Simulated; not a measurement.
# Angle-resolved view of trilayer T-TiS2, part 2 of 3

Aim: the bands that angle-resolved photoemission would see on trilayer T-TiS2, and the vacuum level.

DFT, PBEsol, plane-wave PAW, default files, scalar-relativistic.

So far. Step 2 (The crystal that the slab is cut from): At this lattice the functional leaves a pressure of -3.5 GPa, which narrows the bands against the functional's own equilibrium. At the Fermi level the DOS is 0.21 states/eV a cell, and on the broadened curves Ti 3d holds 53 % of the total there.

**4. Layer-resolved bands, DOS and potential**

The main run: bands along the zone's path, each state's share in the top and middle regions, the DOS and the planar potential.

The input, input.yaml:

```yaml
crystal:
  lattice:
    - [3.4120000002, 0.0, 0.0]
    - [-1.7060000001, 2.9548786779, 0.0]
    - [0.0, 0.0, 29.2375]
  atoms:
    - { symbol: S, position: [0.3333333333, 0.6666666667, 0.7290575775] }
    - { symbol: Ti, position: [0.0, 0.0, 0.6813334238] }
    - { symbol: S, position: [0.6666666667, 0.3333333333, 0.6338513018] }
    - { symbol: S, position: [0.3333333333, 0.6666666667, 0.5475015103] }
    - { symbol: Ti, position: [0.0, 0.0, 0.5] }
    - { symbol: S, position: [0.6666666667, 0.3333333333, 0.4524984897] }
    - { symbol: S, position: [0.3333333333, 0.6666666667, 0.3661486982] }
    - { symbol: Ti, position: [0.0, 0.0, 0.3186665762] }
    - { symbol: S, position: [0.6666666667, 0.3333333333, 0.2709424225] }
kpoints:
  mp_grid: { grid: [12, 12, 1] }
scf:
  occupations: { method: fermi_dirac, width: 0.02 }
  n_extra_bands: 10
hamiltonian:
  xc: pbesol
  pseudopotentials: { kind: paw }
output:
  forces: true
  write_potential: true
  volumetric_format: []
  efg: { contact_densities: true }
  dos:
    projected: true
    de: 0.05
    e_range: [-30, 12]
    method: { smearing: { sigma: 0.12, scheme: gaussian } }
  eigenstates:
    kpoints:
      - [0.33333333, 0.33333333, 0.0]
      - [0.31666667, 0.31666667, 0.0]
      - [0.3, 0.3, 0.0]
      - [0.28333333, 0.28333333, 0.0]
      - [0.26666667, 0.26666667, 0.0]
      - [0.25, 0.25, 0.0]
      # [... 40 more points ...]
      - [0.36666667, 0.26666667, 0.0]
      - [0.35, 0.3, 0.0]
    e_range: [-8.0, 6.0]
    unfold:
      supercell_matrix: [[1, 0, 0], [0, 1, 0], [0, 0, 1]]
      layers:
        axis: 3
        edges: [0.134132, 0.342408, 0.428534, 0.571466, 0.657592, 0.865868]
```

Launch:

```
$ dft run input.yaml --threads 2 --pin off --max-ram 6144MiB --backend cpu --events-out ev --progress --plain --runs-dir out
```

Numbers of over 12 decimals in the logs are rounded to 6 here.

Output:

```text
[...]
Crystal: 9 atoms, lattice volume = 294.774 Å³
Basis set: ecut = 420 eV, 5749 PW (Γ), exchange–correlation on 48×48×400 points (8 copies of the dense FFT grid, shifted against one another)
Bands: 46, of which v1, the nominal top of the filled ones, is band 36 counted from 1 (35 counted from 0)
Symmetry: 12 space group operations
[...]
k-points: 19 of 144
[...]
SCF iter   1: F=—  HF=-12743.075148 eV  |F-HF|=—  |Δ(HF+E_count)|=         —  Δρ=3.78e-3  dr2=5.95e-2  ethr=1.77e-3  ⟨swp⟩=7.8  Hψ=3825  notcnv=0
[...]
SCF iter   8: F=-12743.066048 eV  HF=-12743.066048 eV  |F-HF|=3.27e-8  |Δ(HF+E_count)|=   1.43e-7  Δρ=4.28e-6  dr2=4.88e-8  ethr=1.39e-10  ⟨swp⟩=16.8  Hψ=7056  notcnv=0
SCF 1 converged in 8 iterations: F = -12743.066048 eV  dr2 = 4.88e-8
[...]
SCF converged after 8 iterations
Free energy (F): -12743.066048 eV
[...]
Internal energy: -12743.064384 eV  (E = F + TS)
E sigma→0 (E₀):  -12743.065216 eV
Entropy (-TS):   -0.001664 eV (-0.185 meV/atom)
Fermi energy:    2.088434 eV
[...]
--- Forces (eV/Å), atoms counted from 1 ---
  atom   1  S      0.00000000    -0.00000000     0.05126171
  atom   2  Ti     0.00000000     0.00000000     0.11310986
  atom   3  S      0.00000000     0.00000000     0.04775738
  atom   4  S     -0.00000000    -0.00000000    -0.02393494
  atom   5  Ti     0.00000000     0.00000000     0.00000000
  atom   6  S      0.00000000     0.00000000     0.02393494
  atom   7  S     -0.00000000    -0.00000000    -0.04775738
  atom   8  Ti    -0.00000000    -0.00000000    -0.11310986
  atom   9  S      0.00000000     0.00000000    -0.05126171
  max |Σ_I F_I| component: 2.08e-17 eV/Å
[...]
atom   1  S  V_zz =    -2.301620   η = 0.0000   by run symmetry: allowed
            electrostatic potential = -1627.832013 V   contact ρ = 19702.419101 e/Å³
  atom   2  Ti V_zz =    -1.988761   η = 0.0000   by run symmetry: allowed
            electrostatic potential = -2518.981057 V   contact ρ = 56640.055720 e/Å³
  atom   3  S  V_zz =    -0.628849   η = 0.0000   by run symmetry: allowed
            electrostatic potential = -1627.666345 V   contact ρ = 19702.712884 e/Å³
  atom   4  S  V_zz =    -0.634088   η = 0.0000   by run symmetry: allowed
            electrostatic potential = -1627.660408 V   contact ρ = 19702.743095 e/Å³
  atom   5  Ti V_zz =    -1.987293   η = 0.0000   by run symmetry: allowed
            electrostatic potential = -2518.997151 V   contact ρ = 56639.863771 e/Å³
  atom   6  S  V_zz =    -0.634088   η = 0.0000   by run symmetry: allowed
            electrostatic potential = -1627.660408 V   contact ρ = 19702.743095 e/Å³
  atom   7  S  V_zz =    -0.628849   η = 0.0000   by run symmetry: allowed
            electrostatic potential = -1627.666345 V   contact ρ = 19702.712884 e/Å³
  atom   8  Ti V_zz =    -1.988761   η = 0.0000   by run symmetry: allowed
            electrostatic potential = -2518.981057 V   contact ρ = 56640.055720 e/Å³
  atom   9  S  V_zz =    -2.301620   η = 0.0000   by run symmetry: allowed
            electrostatic potential = -1627.832013 V   contact ρ = 19702.419101 e/Å³
--- Band table (eV; the first three rows and the last of 19) ---
  k-point 0: bands = [... 32 lower, 2.0435, 2.0435, 2.1351, 2.1351, 2.4987, 2.4987, 2.5213, 2.5213, ... 6 higher]
  k-point 1: bands = [... 32 lower, 1.4793, 1.6464, 1.7427, 2.0127, 2.6635, 2.7024, 2.7113, 2.8573, ... 6 higher]
  k-point 2: bands = [... 32 lower, 1.1540, 1.2639, 1.3097, 1.8515, 2.6315, 2.6549, 2.6723, 3.2881, ... 6 higher]
  k-point 18: bands = [... 32 lower, -0.2844, -0.2028, -0.0586, -0.0586, 3.1401, 3.1660, 3.1776, 3.5769, ... 6 higher]
```

It took 28 s on 2 threads of Arm Neoverse V1, shared host; peak memory 0.75 GiB.

Numbers from this step:

* free energy: -12743.0660 eV
* energy at zero smearing: -12743.0652 eV
* smearing term TS: 0.001664 eV
* Fermi energy: 2.088 eV
* DOS at the Fermi level: 1.366 states/eV/cell
* work function, upper face: 5.854 eV
* work function, lower face: 5.854 eV

A(k,E), total over k along the path and E. Zero: Fermi level.

Ten even steps from '0' (0.1 eV⁻¹) to '9' (9.3 eV⁻¹), each cell a mean:
```
777765554433333466665555566777
555554446653335642111111112455
111123444589898544221111134211
000000001125962222344444421000
000000012239995221111111100000
000000132474237532211000000000
000013434652224555433333210000
001343244521002433555554432100
345422444211111231123333454443
875456443111211134223433355678
566776555557876557766788887665
224653444454345543433333345422
234224443321112333443222211332
653345432111111123433222223356
876653322111111112233222222358
234321122111111112224311123542
000000000111111100001344443100
000000000000000000000011100000
000000000000000000000000000000
000000000000000000000000000000
000000000000000000000000000000
000000000000000000000000000000
```
Columns: k along the path (Å⁻¹) from 0 to 2.90; rows upwards: E (eV) from -7.7 to 1.64.

A(k,E), top over k along the path and E. Zero: Fermi level.

Values in eV⁻¹, 12 rows by 16 columns, each cell a mean:
```
1.97 1.93 1.54 1.29 1.35 1.13 0.83 0.97 1.35 1.23 1.10 1.11 1.14 1.20 1.59 1.94
0.32 0.40 0.63 0.82 0.93 1.41 2.01 1.68 1.04 0.88 0.74 0.58 0.52 0.79 0.65 0.34
0.08 0.08 0.10 0.18 0.40 0.88 1.47 1.28 0.58 0.39 0.35 0.46 0.50 0.21 0.09 0.08
0.09 0.12 0.40 0.67 0.95 1.11 0.45 0.74 1.14 1.05 0.81 0.60 0.55 0.29 0.12 0.09
0.67 0.83 0.60 0.77 0.84 0.43 0.33 0.36 0.62 0.43 0.74 0.86 0.85 1.01 0.83 0.66
1.46 1.34 1.47 1.08 0.92 0.88 1.22 1.02 0.88 1.17 0.98 1.23 1.36 1.44 1.49 1.47
0.57 0.87 0.84 1.09 0.88 0.89 0.59 0.76 0.90 0.89 0.95 0.66 0.55 0.52 0.74 0.58
1.40 1.00 1.04 0.80 0.65 0.40 0.35 0.37 0.52 0.76 0.77 0.61 0.56 0.62 0.78 1.36
0.38 0.44 0.29 0.24 0.28 0.35 0.36 0.36 0.32 0.27 0.38 0.57 0.43 0.51 0.59 0.40
0.05 0.05 0.04 0.04 0.05 0.09 0.14 0.12 0.06 0.04 0.05 0.15 0.34 0.25 0.09 0.05
0.02 0.02 0.02 0.02 0.02 0.02 0.02 0.02 0.02 0.02 0.02 0.03 0.04 0.03 0.03 0.02
0.01 0.01 0.01 0.01 0.01 0.01 0.01 0.01 0.01 0.01 0.01 0.02 0.02 0.02 0.02 0.01
```
Columns: k along the path (Å⁻¹) from 0 to 2.90; rows upwards: E (eV) from -7.7 to 1.64.

A(k,E), middle over k along the path and E. Zero: Fermi level.

Ten even steps from '0' (0.02 eV⁻¹) to '9' (2.92 eV⁻¹), each cell a mean:
```
777765554323332356666666667777
666544446653335642111111112456
111233445689898654221111134211
000000001125963222344444421000
000000002238994221111111100000
000000122365246422221000000000
000012324541113454323333210000
001243134520002434554444432100
345422444211111231133333444443
654456443111111133234432344566
555566665557775557766778876555
224553455565456554332344456422
234323432221112223432221111432
443234211111111111232111112244
965554321100000012233222222359
345432222100000122234311112553
000000000121112110001343444200
000000000000000000000012210000
000000000000000000000000000000
000000000000000000000000000000
000000000000000000000000000000
000000000000000000000000000000
```
Columns: k along the path (Å⁻¹) from 0 to 2.90; rows upwards: E (eV) from -7.7 to 1.64.

Peaks of A(k,E) at the labelled points: for each region the eleven nearest the zero at most, each over 6 % of that point's highest, and the highest may be left out; weight and spread sum the levels within three half widths or 0.3 eV, so near peaks share levels. Peaks of the spectral function, the first 40 of 76 rows:

| point | weight on | E (eV) | A (1/eV) | weight near the peak | rms spread of levels (eV) |
| --- | --- | --- | --- | --- | --- |
| K | total | -4.5 | 9.182 | 8 | 0.202 |
| K | total | -4.2 | 8.195 | 7 | 0.21 |
| K | total | -3.08 | 3.467 | 3 | 0.205 |
| K | total | -2.62 | 8.415 | 6 | 0.153 |
| K | total | -2.34 | 9.028 | 8 | 0.201 |
| K | total | 1.08 | 7.311 | 5 | 0.204 |
| K | total | 1.62 | 9.014 | 6 | 0.121 |
| K | top | -4.18 | 2.389 | 1.595 | 0.174 |
| K | top | -3.08 | 0.79 | 0.603 | 0.211 |
| K | top | -2.62 | 1.883 | 1.399 | 0.143 |
| K | top | -2.36 | 2.18 | 1.78 | 0.189 |
| K | top | 1.08 | 2.156 | 1.31 | 0.193 |
| K | top | 1.64 | 2.916 | 1.78 | 0.108 |
| K | middle | -4.62 | 3.378 | 2.131 | 0.109 |
| K | middle | -3.94 | 1.236 | 0.704 | 0.136 |
| K | middle | -3.08 | 1.2 | 1.145 | 0.207 |
| K | middle | -2.64 | 2.179 | 1.799 | 0.285 |
| K | middle | -2.2 | 2.465 | 1.396 | 0.114 |
| K | middle | 1.08 | 2.419 | 1.988 | 0.212 |
| K | middle | 1.5 | 2.841 | 2.907 | 0.289 |
| Γ | total | -5.5 | 2.305 | 1 | 0 |
| Γ | total | -4.82 | 2.4 | 1 | 0 |
| Γ | total | -3.96 | 2.525 | 1 | 0 |
| Γ | total | -2.92 | 12.17 | 6 | 0.039 |
| Γ | total | -2.18 | 2.802 | 1 | 0 |
| Γ | total | -1.12 | 2.716 | 1 | 0 |
| Γ | total | -0.04 | 12.47 | 7 | 0.103 |
| Γ | total | 0.42 | 14.24 | 8 | 0.166 |
| Γ | total | 1.04 | 3.625 | 2 | 0.169 |
| Γ | total | 1.42 | 3.837 | 3 | 0.216 |
| Γ | top | -5.5 | 0.332 | 0.132 | 0 |
| Γ | top | -4.82 | 0.717 | 0.311 | 0 |
| Γ | top | -3.96 | 0.644 | 0.258 | 0 |
| Γ | top | -2.9 | 3.059 | 1.446 | 0.024 |
| Γ | top | -2.18 | 0.642 | 0.223 | 0 |
| Γ | top | -1.12 | 0.712 | 0.275 | 0 |
| Γ | top | -0.02 | 2.689 | 1.599 | 0.196 |
| Γ | top | 0.42 | 4.083 | 2.157 | 0.146 |
| Γ | top | 1.04 | 0.955 | 0.577 | 0.168 |
| Γ | top | 1.38 | 0.984 | 0.695 | 0.199 |

The DOS has structure finer than the step of the table below, so its rows give means over 0.5 eV, whole bins alone (the curve runs from -15.8 to 2.52 eV). Peaks (eV: height): total -11.97: 17.4, -4.67: 9.94, -2.88: 19.8, 1.52: 18.9; S 3p -4.67: 7.74, -3.88: 5.45, -2.88: 12.6, -1.77: 6.88; Ti 3d -2.88: 6.54, 0.62: 7.27, 1.52: 15.9; S 3s -11.97: 15.4; Ti 4s -13.18: 0.681, -4.88: 0.400, 0.62: 0.0917, 1.82: 0.311.

* holds the states left over by the projection beside any projected weight of its own. Table of DOS by E, zero at the Fermi level; means over each step; values in states/eV/cell:

| E (eV) | total | S 3p | Ti 3d | S 3s | Ti 4s | Ti 4p* |
| --- | --- | --- | --- | --- | --- | --- |
| -15.0 | 0 | 0 | 0 | 0 | 0 | 0 |
| -14.5 | 4.7e-4 | 0 | 0 | 2.6e-4 | 2.1e-4 | 0 |
| -14.0 | 0.363 | 0.00363 | 3.7e-4 | 0.209 | 0.148 | 6.4e-4 |
| -13.5 | 1.57 | 0.0355 | 0.00717 | 0.976 | 0.546 | 0.00579 |
| -13.0 | 2.53 | 0.0819 | 0.0409 | 1.78 | 0.610 | 0.0157 |
| -12.5 | 6.01 | 0.163 | 0.335 | 4.97 | 0.492 | 0.0376 |
| -12.0 | 12.8 | 0.198 | 1.00 | 11.3 | 0.231 | 0.0886 |
| -11.5 | 0.711 | 0.00897 | 0.0541 | 0.639 | 0.00283 | 0.00624 |
| -11.0 | 0 | 0 | 0 | 0 | 0 | 0 |
| -10.5 | 0 | 0 | 0 | 0 | 0 | 0 |
| -10.0 | 0 | 0 | 0 | 0 | 0 | 0 |
| -9.5 | 0 | 0 | 0 | 0 | 0 | 0 |
| -9.0 | 0 | 0 | 0 | 0 | 0 | 0 |
| -8.5 | 0 | 0 | 0 | 0 | 0 | 0 |
| -8.0 | 0 | 0 | 0 | 0 | 0 | 0 |
| -7.5 | 0 | 0 | 0 | 0 | 0 | 0 |
| -7.0 | 0 | 0 | 0 | 0 | 0 | 0 |
| -6.5 | 0 | 0 | 0 | 0 | 0 | 0 |
| -6.0 | 0.00730 | 0.00506 | 0.00125 | 7.5e-5 | 8.7e-4 | 4.7e-5 |
| -5.5 | 1.79 | 1.26 | 0.301 | 0.0304 | 0.179 | 0.0151 |
| -5.0 | 5.98 | 4.45 | 1.000 | 0.107 | 0.354 | 0.0736 |
| -4.5 | 6.62 | 5.09 | 1.03 | 0.141 | 0.256 | 0.101 |
| -4.0 | 6.79 | 4.96 | 1.22 | 0.242 | 0.240 | 0.119 |
| -3.5 | 5.78 | 4.08 | 1.22 | 0.193 | 0.186 | 0.112 |
| -3.0 | 13.6 | 8.99 | 4.10 | 0.178 | 0.130 | 0.217 |
| -2.5 | 9.73 | 6.61 | 2.63 | 0.242 | 0.0815 | 0.164 |
| -2.0 | 7.37 | 5.71 | 1.28 | 0.188 | 0.0467 | 0.143 |
| -1.5 | 7.51 | 6.05 | 1.15 | 0.124 | 0.0295 | 0.151 |
| -1.0 | 4.49 | 3.67 | 0.683 | 0.0535 | 0.00712 | 0.0751 |
| -0.5 | 1.74 | 1.41 | 0.287 | 0.0157 | 0.00282 | 0.0240 |
| 0.0 | 1.78 | 0.725 | 0.965 | 0.0280 | 0.0146 | 0.0429 |
| 0.5 | 7.04 | 1.15 | 5.53 | 0.105 | 0.0731 | 0.180 |
| 1.0 | 5.87 | 1.11 | 4.58 | 0.0254 | 0.0312 | 0.121 |
| 1.5 | 14.2 | 2.33 | 11.6 | 0.0444 | 0.0826 | 0.157 |
| 2.0 | 7.68 | 1.39 | 6.05 | 0.0327 | 0.133 | 0.0756 |

Sums over each group's atoms; a table of it gives point samples, which can step over narrow peaks. The DOS of the group by E, zero at the Fermi level; 7 of 12 lines; values in states/eV:

| E (eV) | other layers: S 3p | other layers: S 3s | layer 1: S 3p | layer 3: S 3p | middle: Ti 3d | layer 2: Ti 3d | other layers: Ti 3d |
| --- | --- | --- | --- | --- | --- | --- | --- |
| -15 | 0 | 0 | 0 | 0 | 0 | 0 | 0 |
| -14 | 0.00176 | 0.147 | 4.3e-4 | 3.9e-4 | 5.6e-5 | 8.3e-5 | 8.3e-5 |
| -13 | 0.0569 | 1.19 | 0.00889 | 0.0159 | 0.0176 | 0.0101 | 0.0101 |
| -12 | 0.150 | 8.56 | 0.0336 | 0.0380 | 0.337 | 0.419 | 0.419 |
| -11 | 0 | 0 | 0 | 0 | 0 | 0 | 0 |
| -10 | 0 | 0 | 0 | 0 | 0 | 0 | 0 |
| -9 | 0 | 0 | 0 | 0 | 0 | 0 | 0 |
| -8 | 0 | 0 | 0 | 0 | 0 | 0 | 0 |
| -7 | 0 | 0 | 0 | 0 | 0 | 0 | 0 |
| -6 | 1.9e-4 | 0 | 6.7e-6 | 1.3e-5 | 4.3e-5 | 0 | 0 |
| -5 | 3.08 | 0.0715 | 0.278 | 0.960 | 0.398 | 0.292 | 0.292 |
| -4 | 3.15 | 0.170 | 1.28 | 0.703 | 0.272 | 0.519 | 0.519 |
| -3 | 6.37 | 0.113 | 1.42 | 1.58 | 1.54 | 1.39 | 1.39 |
| -2 | 3.67 | 0.125 | 0.987 | 0.813 | 0.475 | 0.380 | 0.380 |
| -1 | 2.30 | 0.0379 | 0.662 | 0.630 | 0.269 | 0.220 | 0.220 |
| 0 | 0.480 | 0.0156 | 0.113 | 0.0892 | 0.266 | 0.265 | 0.265 |
| 1 | 0.666 | 0.0131 | 0.178 | 0.165 | 1.39 | 1.45 | 1.45 |
| 2 | 0.974 | 0.0230 | 0.237 | 0.193 | 2.00 | 1.84 | 1.84 |

This run's widths, added to any smearing of the DOS itself: Gaussian 0.2 eV, Lorentzian 0.2 eV plus 0.03 an eV of depth. Intensity against binding energy, zero at the Fermi level; values in % of the maximum within 13 eV:

| binding energy (eV) | 21.2 eV | 60 eV | 1486.7 eV | 5950 eV |
| --- | --- | --- | --- | --- |
| -1.0 | 1.11 | 0.922 | 0.449 | 0.191 |
| -0.5 | 1.82 | 1.49 | 0.687 | 0.261 |
| 0.0 | 6.82 | 5.65 | 2.24 | 0.661 |
| 0.5 | 16.2 | 11.9 | 5.37 | 1.47 |
| 1.0 | 34.8 | 24.9 | 11.6 | 3.17 |
| 1.5 | 54.1 | 39.3 | 18.4 | 5.38 |
| 2.0 | 55.6 | 43.3 | 19.4 | 6.30 |
| 2.5 | 70.9 | 66.6 | 23.3 | 7.61 |
| 3.0 | 87.7 | 84.4 | 27.1 | 8.02 |
| 3.5 | 47.8 | 41.3 | 17.2 | 6.50 |
| 4.0 | 48.1 | 40.4 | 18.0 | 7.09 |
| 4.5 | 44.7 | 33.3 | 16.6 | 6.08 |
| 5.0 | 37.0 | 26.8 | 14.0 | 5.29 |
| 5.5 | 14.8 | 10.9 | 5.91 | 2.52 |
| 6.0 | 3.85 | 3.06 | 1.78 | 0.892 |
| 6.5 | 1.90 | 1.66 | 1.11 | 0.673 |
| 7.0 | 1.21 | 1.17 | 0.939 | 0.662 |
| 7.5 | 0.861 | 0.954 | 0.923 | 0.728 |
| 8.0 | 0.651 | 0.859 | 1.00 | 0.856 |
| 8.5 | 0.512 | 0.850 | 1.18 | 1.06 |
| 9.0 | 0.416 | 0.924 | 1.48 | 1.39 |
| 9.5 | 0.345 | 1.11 | 2.00 | 1.93 |
| 10.0 | 0.291 | 1.51 | 2.97 | 2.91 |
| 10.5 | 0.250 | 2.41 | 5.00 | 4.95 |
| 11.0 | - | 4.96 | 10.6 | 10.5 |
| 11.5 | - | 16.6 | 35.4 | 35.3 |
| 12.0 | - | 45.2 | 98.4 | 98.4 |
| 12.5 | - | 28.0 | 67.0 | 67.4 |
| 13.0 | - | 13.1 | 34.2 | 34.7 |
| 13.5 | - | 6.95 | 19.0 | 19.5 |
| 14.0 | - | 3.19 | 8.68 | 8.89 |
| 14.5 | - | 1.54 | 3.86 | 3.91 |
| 15.0 | - | 0.958 | 2.26 | 2.27 |
| 15.5 | - | 0.674 | 1.53 | 1.53 |

Maxima picked by a test of local sharpness, so broad peaks and shoulders can be missing; peaks within 0.45 eV of a curve's cut are left out. Valence peaks, by row:

| photon energy (eV) | binding energy (eV) | height (% of the maximum within 13 eV) | main shell | its share (%) |
| --- | --- | --- | --- | --- |
| 21.2 | 4.7 | 48.25 | S 3p | 81.85 |
| 21.2 | 3.95 | 48.39 | S 3p | 79.78 |
| 21.2 | 2.85 | 100 | S 3p | 69.21 |
| 21.2 | 1.7 | 57.4 | S 3p | 83.22 |
| 60 | 12.05 | 45.6 | S 3s | 76.1 |
| 60 | 4.7 | 34.87 | Ti 3d | 55.11 |
| 60 | 3.9 | 40.9 | Ti 3d | 55.82 |
| 60 | 2.8 | 100 | Ti 3d | 70.54 |
| 1487 | 12.05 | 100 | S 3s | 98.26 |
| 1487 | 4.7 | 17.88 | S 3p | 76.93 |
| 1487 | 3.95 | 18.13 | S 3p | 71.29 |
| 1487 | 2.8 | 30.48 | S 3p | 77.04 |
| 1487 | 1.75 | 19.84 | S 3p | 81.46 |
| 5950 | 12.05 | 100 | S 3s | 98.77 |
| 5950 | 4.7 | 6.43 | S 3p | 44.63 |
| 5950 | 3.95 | 7.163 | S 3s | 47.65 |
| 5950 | 2.8 | 8.998 | S 3p | 54.13 |

From the Fermi level. The planar mean, electrostatic potential by z:

| z (Å) | planar mean, electrostatic potential (eV) |
| --- | --- |
| 0 | 5.85 |
| 1 | 5.85 |
| 2 | 5.85 |
| 3 | 5.85 |
| 4 | 5.85 |
| 5 | 5.85 |
| 6 | 5.75 |
| 7 | 3.39 |
| 8 | -6.53 |
| 9 | -8.18 |
| 10 | -6.60 |
| 11 | -4.89 |
| 12 | 4.13 |
| 13 | -5.40 |
| 14 | -6.70 |
| 15 | -7.89 |
| 16 | -6.47 |
| 17 | 3.44 |
| 18 | -2.04 |
| 19 | -6.72 |
| 20 | -9.15 |
| 21 | -6.74 |
| 22 | 0.531 |
| 23 | 5.64 |
| 24 | 5.84 |
| 25 | 5.85 |
| 26 | 5.85 |
| 27 | 5.85 |
| 28 | 5.85 |
| 29 | 5.85 |

[end of part 2 of 3]

[Logs are printed without paths, hosts, clocks, repeated set-up lines and the standing remarks that a program may print on its own settings, such as how far it seeks lower states.]

[Hosts, paths, dates, database ids (printed as entryN), source tags and the programs' standing remarks are cut or masked in the printed files.]

[Maps of the electrostatic potential energy from the program leave out the sawtooth potential of an applied field or a dipole correction, so their vacuum need not be flat; work functions include it.]
